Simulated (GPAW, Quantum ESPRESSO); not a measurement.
## Co K-edge XANES of CoO (Fm-3m)

What does one-electron theory with a core hole give for the Co K edge of CoO (Fm-3m)?

Method: X-ray absorption near-edge structure, plane-wave PAW PBE, one-electron final states by a Lanczos continued fraction, in Quantum ESPRESSO 7.5.

An experiment to compare with: “Experimentally validating sabatier plot by molecular level microenvironment customization for oxygen electroreduction” (2024, pmc:11271610). Cobalt porphyrin polymers with different substituents, loaded on conductive carbon, were tested as oxygen reduction catalysts to check a computed Sabatier volcano trend. Their electronic state and activity were examined by X-ray absorption, photoemission, voltammetry, scanning electrochemical microscopy and in situ vibrational spectroscopy. It reports Co K-edge features by XANES at a synchrotron, Si(111) channel-cut monochromator on reference compound used as control for the oxidation state; the values are set beside the results at the end.

**1. The starting structure**

The structure is cubic, space group Fm-3m (No. 225). The conventional cell has a = 4.263 Å, b = 4.263 Å, c = 4.263 Å, α = 90.00°, β = 90.00°, γ = 90.00°. Nearest to Co lie 6 O at 2.13 Å. Nearest to O lie 6 Co at 2.13 Å. Farther neighbours and most contacts between anions are not listed.

As a file:

```cif
data_structure
_symmetry_space_group_name_H-M 'P 1'
_symmetry_Int_Tables_number 1
_cell_length_a 5.2211
_cell_length_b 5.2211
_cell_length_c 5.2211
_cell_angle_alpha 33.557
_cell_angle_beta 33.557
_cell_angle_gamma 33.557
_cell_volume 38.74
loop_
_atom_site_label
_atom_site_type_symbol
_atom_site_fract_x
_atom_site_fract_y
_atom_site_fract_z
_atom_site_occupancy
Co1 Co 0.00000 0.00000 0.00000 1
Co2 Co 0.50000 0.50000 0.50000 1
O3 O 0.25000 0.25000 0.25000 1
O4 O 0.75000 0.75000 0.75000 1
```

**2. The field without a hole**

A plain self-consistent run shows whether there is a gap and which moments survive; both decide the set-up of the core-hole run.

The input, scf.in:

```
&control
   calculation='scf', prefix='x', pseudo_dir='../pp', outdir='tmp', tprnfor=.true.
/
&system
   ibrav=0, nat=4, ntyp=3, nbnd=19
   ecutwfc=51, ecutrho=360
   occupations='smearing', smearing='mv', degauss=0.015
   nspin=2
   starting_magnetization(1)=0.33
   starting_magnetization(2)=-0.33
/
&electrons
   conv_thr=4.0e-08, electron_maxstep=120
   mixing_beta=0.3, mixing_mode='local-TF'
/
ATOMIC_SPECIES
Co3 1.0 Co.pbe-n-kjpaw.UPF
Co2 1.0 Co.pbe-n-kjpaw.UPF
O 1.0 O.pbe-n-kjpaw.UPF
CELL_PARAMETERS angstrom
  2.13150000 2.13150000 4.26300000
  4.26300000 2.13150000 2.13150000
  2.13150000 4.26300000 2.13150000
ATOMIC_POSITIONS crystal
Co3  0.00000000 0.00000000 0.00000000
Co2  0.50000000 0.50000000 0.50000000
O    0.25000000 0.25000000 0.25000000
O    0.75000000 0.75000000 0.75000000
K_POINTS automatic
10 10 10 0 0 0
```

The input, Co.pbe-n-kjpaw.ld1.in:

```
&input
   title='Co', zed=27., rel=1, iswitch=3, dft='PBE',
   config='[Ar] 4s2 4p0 3d7'
/
&inputp
   file_pseudopw='Co.pbe-n-kjpaw.UPF', author='',
   lpaw=.true.,
   pseudotype=3,
   lloc=-1,
   rcloc=1.9,
   which_augfun='PSQ',
   rmatch_augfun_nc=.true.,
   nlcc=.true.,
   new_core_ps=.true.,
   rcore=1.2,
   tm=.true.,
   lgipaw_reconstruction=.true., use_paw_as_gipaw=.true.
/
6
4S  1 0 2.00  0.00  1.30  2.20  0.0
4S  1 0 0.00  6.30  1.30  2.20  0.0
4P  2 1 0.00  0.00  1.30  2.20  0.0
4P  2 1 0.00  6.50  1.30  2.20  0.0
3D  3 2 7.00  0.00  1.30  1.80  0.0
3D  3 2 0.00 -0.20  1.30  1.80  0.0
```

The input, O.pbe-n-kjpaw.ld1.in:

```
&input
   title='O', zed=8., rel=1, iswitch=3, dft='PBE',
   config='[He] 2s2 2p4'
/
&inputp
   file_pseudopw='O.pbe-n-kjpaw.UPF', author='',
   lpaw=.true.,
   pseudotype=3,
   lloc=-1,
   rcloc=1.1,
   which_augfun='PSQ',
   rmatch_augfun_nc=.true.,
   nlcc=.true.,
   new_core_ps=.true.,
   rcore=0.7,
   tm=.true.,
   lgipaw_reconstruction=.true., use_paw_as_gipaw=.true.
/
4
2S  1  0  2.00  0.00  1.00  1.30  0.0
2S  1  0  0.00  1.00  1.00  1.30  0.0
2P  2  1  4.00  0.00  0.90  1.35  0.0
2P  2  1  0.00  0.05  0.90  1.35  0.0
```

Launch:

```sh
> OMP_NUM_THREADS=1 mpirun --oversubscribe --bind-to none -np 4 pw.x -nk 4 -in scf.in > scf.out
```

The program printed:

```text
     [... banner and references ...]
using ibrav=0 with symmetry is DISCOURAGED, use correct ibrav instead

     G-vector sticks info
     --------------------

     Using Slab Decomposition

     bravais-lattice index     =            0
     lattice parameter (alat)  =       9.8664  a.u.
     unit-cell volume          =     261.4042 (a.u.)^3
     number of atoms/cell      =            4
     number of atomic types    =            3
     number of electrons       =        30.00
     number of Kohn-Sham states=           19
     kinetic-energy cutoff     =      51.0000  Ry
     charge density cutoff     =     360.0000  Ry
     scf convergence threshold =      4.0E-08
     mixing beta               =       0.3000
     number of iterations used =            8  local-TF  mixing
     Exchange-correlation= SLA  PW   PBX  PBC
                           (   1   4   3   4   0   0   0)

     celldm(1)=   9.866425  celldm(2)=   0.000000  celldm(3)=   0.000000
     celldm(4)=   0.000000  celldm(5)=   0.000000  celldm(6)=   0.000000

     crystal axes: (cart. coord. in units of alat)
               a(1) = (   0.408248   0.408248   0.816497 )
               a(2) = (   0.816497   0.408248   0.408248 )
               a(3) = (   0.408248   0.816497   0.408248 )

     reciprocal axes: (cart. coord. in units 2 pi/alat)
               b(1) = ( -0.612372 -0.612372  1.837117 )
               b(2) = (  1.837117 -0.612372 -0.612372 )
               b(3) = ( -0.612372  1.837117 -0.612372 )

     PseudoPot. #1 for Co:     Pseudo is Projector augmented-wave + core cor, Zval =  9.0

     PseudoPot. #2 for Co:     Pseudo is Projector augmented-wave + core cor, Zval =  9.0

     ../pp/O.pbe-n-kjpaw.UPF
     Pseudo is Projector augmented-wave + core cor, Zval =  6.0
     Shape of augmentation charge: PSQ
     Using radial grid of 1095 points,  4 beta functions with:
                l(1) =   0
                l(2) =   0
                l(3) =   1
                l(4) =   1
     Q(r) pseudized with 0 coefficients

     atomic species   valence    mass     pseudopotential
     Co3               9.00     1.00000     Co( 1.00)
     Co2               9.00     1.00000     Co( 1.00)
     O                 6.00     1.00000     O ( 1.00)

     Starting magnetic structure
     atomic species   magnetization
     Co3             0.330
     Co2            -0.330
     O               0.000

     12 Sym. Ops., with inversion, found

   Cartesian axes

     site n.     atom                  positions (alat units)
         1        Co3    tau(   1) = (   0.0000000   0.0000000   0.0000000  )
         2        Co2    tau(   2) = (   0.8164966   0.8164966   0.8164966  )
         3        O      tau(   3) = (   0.4082483   0.4082483   0.4082483  )
         4        O      tau(   4) = (   1.2247449   1.2247449   1.2247449  )

     number of k points=   116  Marzari-Vanderbilt smearing, width (Ry)=  0.0150

     Number of k-points >= 100: set verbosity='high' to print them.

     Dense  grid:    30129 G-vectors     FFT dimensions: (  60,  60,  60)

     Smooth grid:    12817 G-vectors     FFT dimensions: (  45,  45,  45)

     Generating pointlists ...
     new r_m :   0.1684 (alat units)  1.6615 (a.u.) for type    1
     new r_m :   0.1684 (alat units)  1.6615 (a.u.) for type    2
     new r_m :   0.1684 (alat units)  1.6615 (a.u.) for type    3

     Initial potential from superposition of free atoms

     starting charge      29.9994, renormalised to      30.0000
     Starting wfcs are   26 randomized atomic wfcs
     Checking if some PAW data can be deallocated...

     per-process dynamical memory:    80.3 Mb

     Self-consistent Calculation

     iteration #  1     ecut=    51.00 Ry     beta= 0.30
     Davidson diagonalization with overlap
     ethr =  1.00E-02,  avg # of iterations =  2.0

     total energy              =    -407.24248379 Ry
     estimated scf accuracy    <       0.49335919 Ry

     total magnetization       =    -0.02 Bohr mag/cell
     absolute magnetization    =     5.16 Bohr mag/cell

     iteration #  2     ecut=    51.00 Ry     beta= 0.30
     Davidson diagonalization with overlap
     ethr =  1.64E-03,  avg # of iterations =  2.0

     total energy              =    -407.27856079 Ry
     estimated scf accuracy    <       0.15960698 Ry

     total magnetization       =     0.08 Bohr mag/cell
     absolute magnetization    =     5.09 Bohr mag/cell

     iteration #  3     ecut=    51.00 Ry     beta= 0.30
     Davidson diagonalization with overlap
     ethr =  5.32E-04,  avg # of iterations =  2.4

     total energy              =    -407.30869644 Ry
     estimated scf accuracy    <       0.26164638 Ry

     total magnetization       =    -0.80 Bohr mag/cell
     absolute magnetization    =     5.01 Bohr mag/cell

     iteration #  4     ecut=    51.00 Ry     beta= 0.30
     Davidson diagonalization with overlap
     ethr =  5.32E-04,  avg # of iterations =  1.1

     total energy              =    -407.31865095 Ry
     estimated scf accuracy    <       0.00962078 Ry

     total magnetization       =     0.06 Bohr mag/cell
     absolute magnetization    =     5.02 Bohr mag/cell

     iteration #  5     ecut=    51.00 Ry     beta= 0.30
     Davidson diagonalization with overlap
     ethr =  3.21E-05,  avg # of iterations =  8.3

     total energy              =    -407.32633271 Ry
     estimated scf accuracy    <       0.00563969 Ry

     total magnetization       =     0.02 Bohr mag/cell
     absolute magnetization    =     5.08 Bohr mag/cell

[...]
total energy              =    -407.32757398 Ry
[...]
iteration # 14     ecut=    51.00 Ry     beta= 0.30
     Davidson diagonalization with overlap
     ethr =  4.18E-08,  avg # of iterations =  4.2

     total energy              =    -407.32757950 Ry
     estimated scf accuracy    <       0.00000029 Ry

     total magnetization       =     0.00 Bohr mag/cell
     absolute magnetization    =     5.14 Bohr mag/cell

     iteration # 15     ecut=    51.00 Ry     beta= 0.30
     Davidson diagonalization with overlap
     ethr =  9.52E-10,  avg # of iterations =  6.9

     total energy              =    -407.32758129 Ry
     estimated scf accuracy    <       0.00000027 Ry

     total magnetization       =     0.00 Bohr mag/cell
     absolute magnetization    =     5.14 Bohr mag/cell

     iteration # 16     ecut=    51.00 Ry     beta= 0.30
     Davidson diagonalization with overlap
     ethr =  9.07E-10,  avg # of iterations =  2.0

     Magnetic moment per site  (integrated on atomic sphere of radius R)
     atom   1 (R=0.168)  charge=  6.6972  magn=  2.3857
     atom   2 (R=0.168)  charge=  6.6971  magn= -2.3857
     atom   3 (R=0.168)  charge=  5.7569  magn=  0.0000
     atom   4 (R=0.168)  charge=  5.7569  magn=  0.0000

     End of self-consistent calculation

     Number of k-points >= 100: set verbosity='high' to print the bands.

     the Fermi energy is    11.2440 ev

!    total energy              =    -407.32758147 Ry
     total all-electron energy =     -5874.708713 Ry
     estimated scf accuracy    <       0.00000004 Ry
     smearing contrib. (-TS)   =      -0.00118472 Ry
     internal energy E=F+TS    =    -407.32639675 Ry

     The total energy is F=E-TS. E is the sum of the following terms:
     one-electron contribution =     -13.93247519 Ry
     hartree contribution      =      41.55194451 Ry
     xc contribution           =     -80.29124373 Ry
     ewald contribution        =    -162.39521686 Ry
     one-center paw contrib.   =    -192.25940549 Ry

     total magnetization       =     0.00 Bohr mag/cell
     absolute magnetization    =     5.14 Bohr mag/cell

     convergence has been achieved in  16 iterations

     Forces acting on atoms (cartesian axes, Ry/au):

     atom    1 type  1   force =     0.00000000    0.00000000   -0.00000000
     atom    2 type  2   force =    -0.00000000   -0.00000000    0.00000000
     atom    3 type  3   force =    -0.00000216   -0.00000216   -0.00000216
     atom    4 type  3   force =     0.00000216    0.00000216    0.00000216

     Total force =     0.000005     Total SCF correction =     0.000075
     SCF correction compared to forces is large: reduce conv_thr to get better values

     XML data file, charge density, pseudopotentials, collected wavefunctions

=------------------------------------------------------------------------------=
   JOB DONE.
=------------------------------------------------------------------------------=
Note: The following floating-point exceptions are signalling: IEEE_DENORMAL
Note: The following floating-point exceptions are signalling: IEEE_DENORMAL
```

Elapsed: 79 s, on 4 MPI ranks of Intel Xeon 6975P-C (Granite Rapids), shared host; peak memory 0.16 GiB; 5.3 min of CPU time.

Absorbing atoms carry a label of their own (element plus a letter or digit), as the spectrum program needs them as separate species.

The mesh shows no gap, so the system is treated as a metal and the core electron is put at the Fermi level (neutral cell).

Site moments (μB): 2.39, -2.39, 0.00, 0.00.

**3. Spectrum without a core hole, Co atom 1**

Without a hole the spectrum is the empty density of states of the right symmetry on the absorber, weighted by matrix elements. It needs only the small cell and serves as the baseline.

The absorber has 6 O at 2.13 Å (octahedral, site symmetry m-3m).

The input, xspectra.in:

```
&input_xspectra
   calculation='xanes_dipole', edge='K'
   prefix='x', outdir='tmp', xiabs=1, xe0=11.244
   xonly_plot=.false., x_save_file='xanes.sav'
   xniter=3000, xcheck_conv=20, xerror=0.005
   xcoordcrys=.false., xepsilon(1)=1, xepsilon(2)=0, xepsilon(3)=0
/
&plot
   xnepoint=413, xemin=-10, xemax=45, terminator=.true., cut_occ_states=.true.
   xgamma=0.4
/
&pseudos
   filecore='../Co.wfc'
/
&cut_occ
   cut_desmooth=0.1, cut_stepl=0.05, cut_stepu=0.05, cut_ierror=1e-5
/
9 9 9 0 0 0
```

Launch:

```sh
> OMP_NUM_THREADS=1 mpirun --oversubscribe --bind-to none -np 4 xspectra.x -nk 4 -in xspectra.in > xspectra.out
```

The program printed:

```text
     [... banner and references ...]
Reading input_file

     calculation: xanes_dipole

     xepsilon  [cartesian coordinates]:   1.000000   0.000000   0.000000

     xonly_plot: FALSE
        => complete calculation: Lanczos + spectrum plot

     filecore (core-wavefunction file): ../Co.wfc

     main plot parameters:
        cut_occ_states: TRUE
        gamma_mode:  constant
        -> using xgamma [eV]:  0.40
        xemin [eV]: -10.00
        xemax [eV]:  45.00
        xnepoint:  413
        xe0 [eV]:  11.244000 (energy zero read in input file)

[...]
... Begin STEP 2 ...

     The spectrum is calculated using the following parameters:
        xe0 [eV]:   11.2440
        the occupied states are elimintate from the spectrum
        xemin [eV]: -10.00
        xemax [eV]:  45.00
        xnepoint:  413
        constant broadening parameter [eV]:    0.400
        Core level energy [eV]:  -7709.
         (from electron binding energy of neutral atoms in X-ray data booklet)

     Cross-section successfully written in xanes.dat

     ... End STEP 2 ...

                                END JOB XSpectra

Note: The following floating-point exceptions are signalling: IEEE_DENORMAL
Note: The following floating-point exceptions are signalling: IEEE_DENORMAL
```

Elapsed: 2.6 min, on 4 MPI ranks; peak memory 0.17 GiB; 10 min of CPU time.

The core hole lives too briefly for so narrow a line (tabulated full width 1.3 eV). The run keeps xgamma small, and the tables are broadened afterwards: Lorentzian half width 0.67 eV up to 4 eV, rising linearly to 1.75 eV at 25 eV (not a setting of the program: the run's 0.4 eV curve was folded afterwards with a further Lorentzian).

The Co K spectrum, Co atom 1, no core hole (energy from the energy zero of the input (xe0, at the border of filled and empty states); intensity scaled to a mean of 1 over the first 20 eV; folded afterwards to Lorentzian half width 0.67 eV up to 4 eV, rising linearly to 1.75 eV at 25 eV; the points at xe0, where the cut of filled states can leave a spike, are interpolated):

```
E (eV)  intensity
  -2.0       0.05
  -1.4       0.06
  -0.8       0.06
  -0.2       0.08
   0.4       0.09
   1.0       0.12
   1.6       0.15
   2.2       0.14
   2.8       0.15
   3.4       0.18
   4.0       0.23
   4.6       0.31
   5.2       0.41
   5.8       0.50
   6.4       0.54
   7.0       0.58
   7.6       0.60
   8.2       0.64
   8.8       0.77
   9.4       1.01
  10.0       1.25
  10.6       1.36
  11.2       1.40
  11.8       1.43
  12.4       1.51
  13.0       1.73
  13.6       2.08
  14.2       2.41
  14.8       2.45
  15.4       2.21
  16.0       1.86
  16.6       1.55
  17.2       1.32
  17.8       1.18
  18.4       1.08
  19.0       1.02
  19.6       0.97
  20.2       0.94
  20.8       0.92
  21.4       0.91
  22.0       0.89
  22.6       0.88
  23.2       0.88
  23.8       0.87
  24.4       0.86
  25.0       0.87
  25.6       0.90
  26.2       0.96
  26.8       1.04
  27.4       1.14
  28.0       1.24
  28.6       1.32
  29.2       1.36
  29.8       1.35
  30.4       1.28
  31.0       1.17
  31.6       1.05
```

Main maxima below 30 eV (height): 14.6 eV (2.48) and 29.4 eV (1.36). A K edge sees empty p states. The first eV above the zero hold little dipole weight, as the lowest empty bands are of d character; the main edge, of 4p character, rises through 0.6 near 8 eV above the zero.

**4. Supercell without a hole, the energy reference**

The photon energy needs a difference of total energies, so the cell and mesh of the coming hole run are first run without a hole.

The input, scf.in:

```
&control
   calculation='scf', prefix='x', pseudo_dir='../pp', outdir='tmp', tprnfor=.true.
/
&system
   ibrav=0, nat=16, ntyp=3, nbnd=74
   ecutwfc=51, ecutrho=360
   occupations='smearing', smearing='mv', degauss=0.015
   nspin=2
   starting_magnetization(1)=0.33
   starting_magnetization(2)=-0.33
/
&electrons
   conv_thr=1.6e-07, electron_maxstep=120
   mixing_beta=0.3, mixing_mode='local-TF'
/
ATOMIC_SPECIES
Co 1.0 Co.pbe-n-kjpaw.UPF
Co2 1.0 Co.pbe-n-kjpaw.UPF
O 1.0 O.pbe-n-kjpaw.UPF
CELL_PARAMETERS angstrom
  -4.26300000 4.26300000 0.00000000
  4.26300000 0.00000000 4.26300000
  0.00000000 4.26300000 -4.26300000
ATOMIC_POSITIONS crystal
Co   0.00000000 0.00000000 0.00000000
Co   0.00000000 0.00000000 0.50000000
Co   0.50000000 0.00000000 0.00000000
Co   0.50000000 0.00000000 0.50000000
Co2  0.50000000 0.50000000 0.50000000
Co2  0.50000000 0.50000000 0.00000000
Co2  0.00000000 0.50000000 0.50000000
Co2  0.00000000 0.50000000 0.00000000
O    0.25000000 0.75000000 0.25000000
O    0.25000000 0.75000000 0.75000000
O    0.75000000 0.75000000 0.25000000
O    0.75000000 0.75000000 0.75000000
O    0.75000000 0.25000000 0.75000000
O    0.75000000 0.25000000 0.25000000
O    0.25000000 0.25000000 0.75000000
O    0.25000000 0.25000000 0.25000000
K_POINTS automatic
5 5 5 0 0 0
```

Launch:

```sh
> OMP_NUM_THREADS=1 mpirun --oversubscribe --bind-to none -np 4 pw.x -nk 4 -in scf.in > scf.out
```

The program printed:

```text
     [... banner and references ...]
[banner, memory and clock lines left out]
Found identity + (  0.0000  0.0000 -0.5000) symmetry
     This is a supercell, fractional translations are disabled
     using ibrav=0 with symmetry is DISCOURAGED, use correct ibrav instead

     G-vector sticks info

     bravais-lattice index     =            0
     lattice parameter (alat)  =      11.3928  a.u.
[...]
SCF correction compared to forces is large: reduce conv_thr to get better values

     XML data file, charge density, pseudopotentials, collected wavefunctions

Note: The following floating-point exceptions are signalling: IEEE_DENORMAL
Note: The following floating-point exceptions are signalling: IEEE_DENORMAL
Note: The following floating-point exceptions are signalling: IEEE_DENORMAL
Note: The following floating-point exceptions are signalling: IEEE_DENORMAL
[key lines of the parts left out:]
!    total energy              =   -1629.31032729 Ry
total magnetization       =     0.00 Bohr mag/cell
the Fermi energy is    11.2448 ev
convergence has been achieved in  22 iterations
```

The job ended after 3.5 min (4 MPI ranks; peak memory 0.36 GiB).

Reference energy: -319717.936 eV with the cores included.

(Continued in part 2 of 3.)

[Banner, clock and machine lines of the logs are left out without a mark of their own.]

[Logs are printed without paths, hosts, clocks, repeated set-up lines and the standing remarks that a program may print on its own settings, such as how far it seeks lower states.]

[Hosts, paths, dates, database ids (printed as entryN), source tags and the programs' standing remarks are cut or masked in the printed files.]

[Lists of maxima count a maximum above −3 eV only where it reaches 4 % of the highest in the window and stands out from its surroundings by 2 % of it (1.5 % where it reaches 55 %); shoulders and weaker maxima are passed over, and of the rest the first, up to two pre-edge ones and the few strongest are named.]
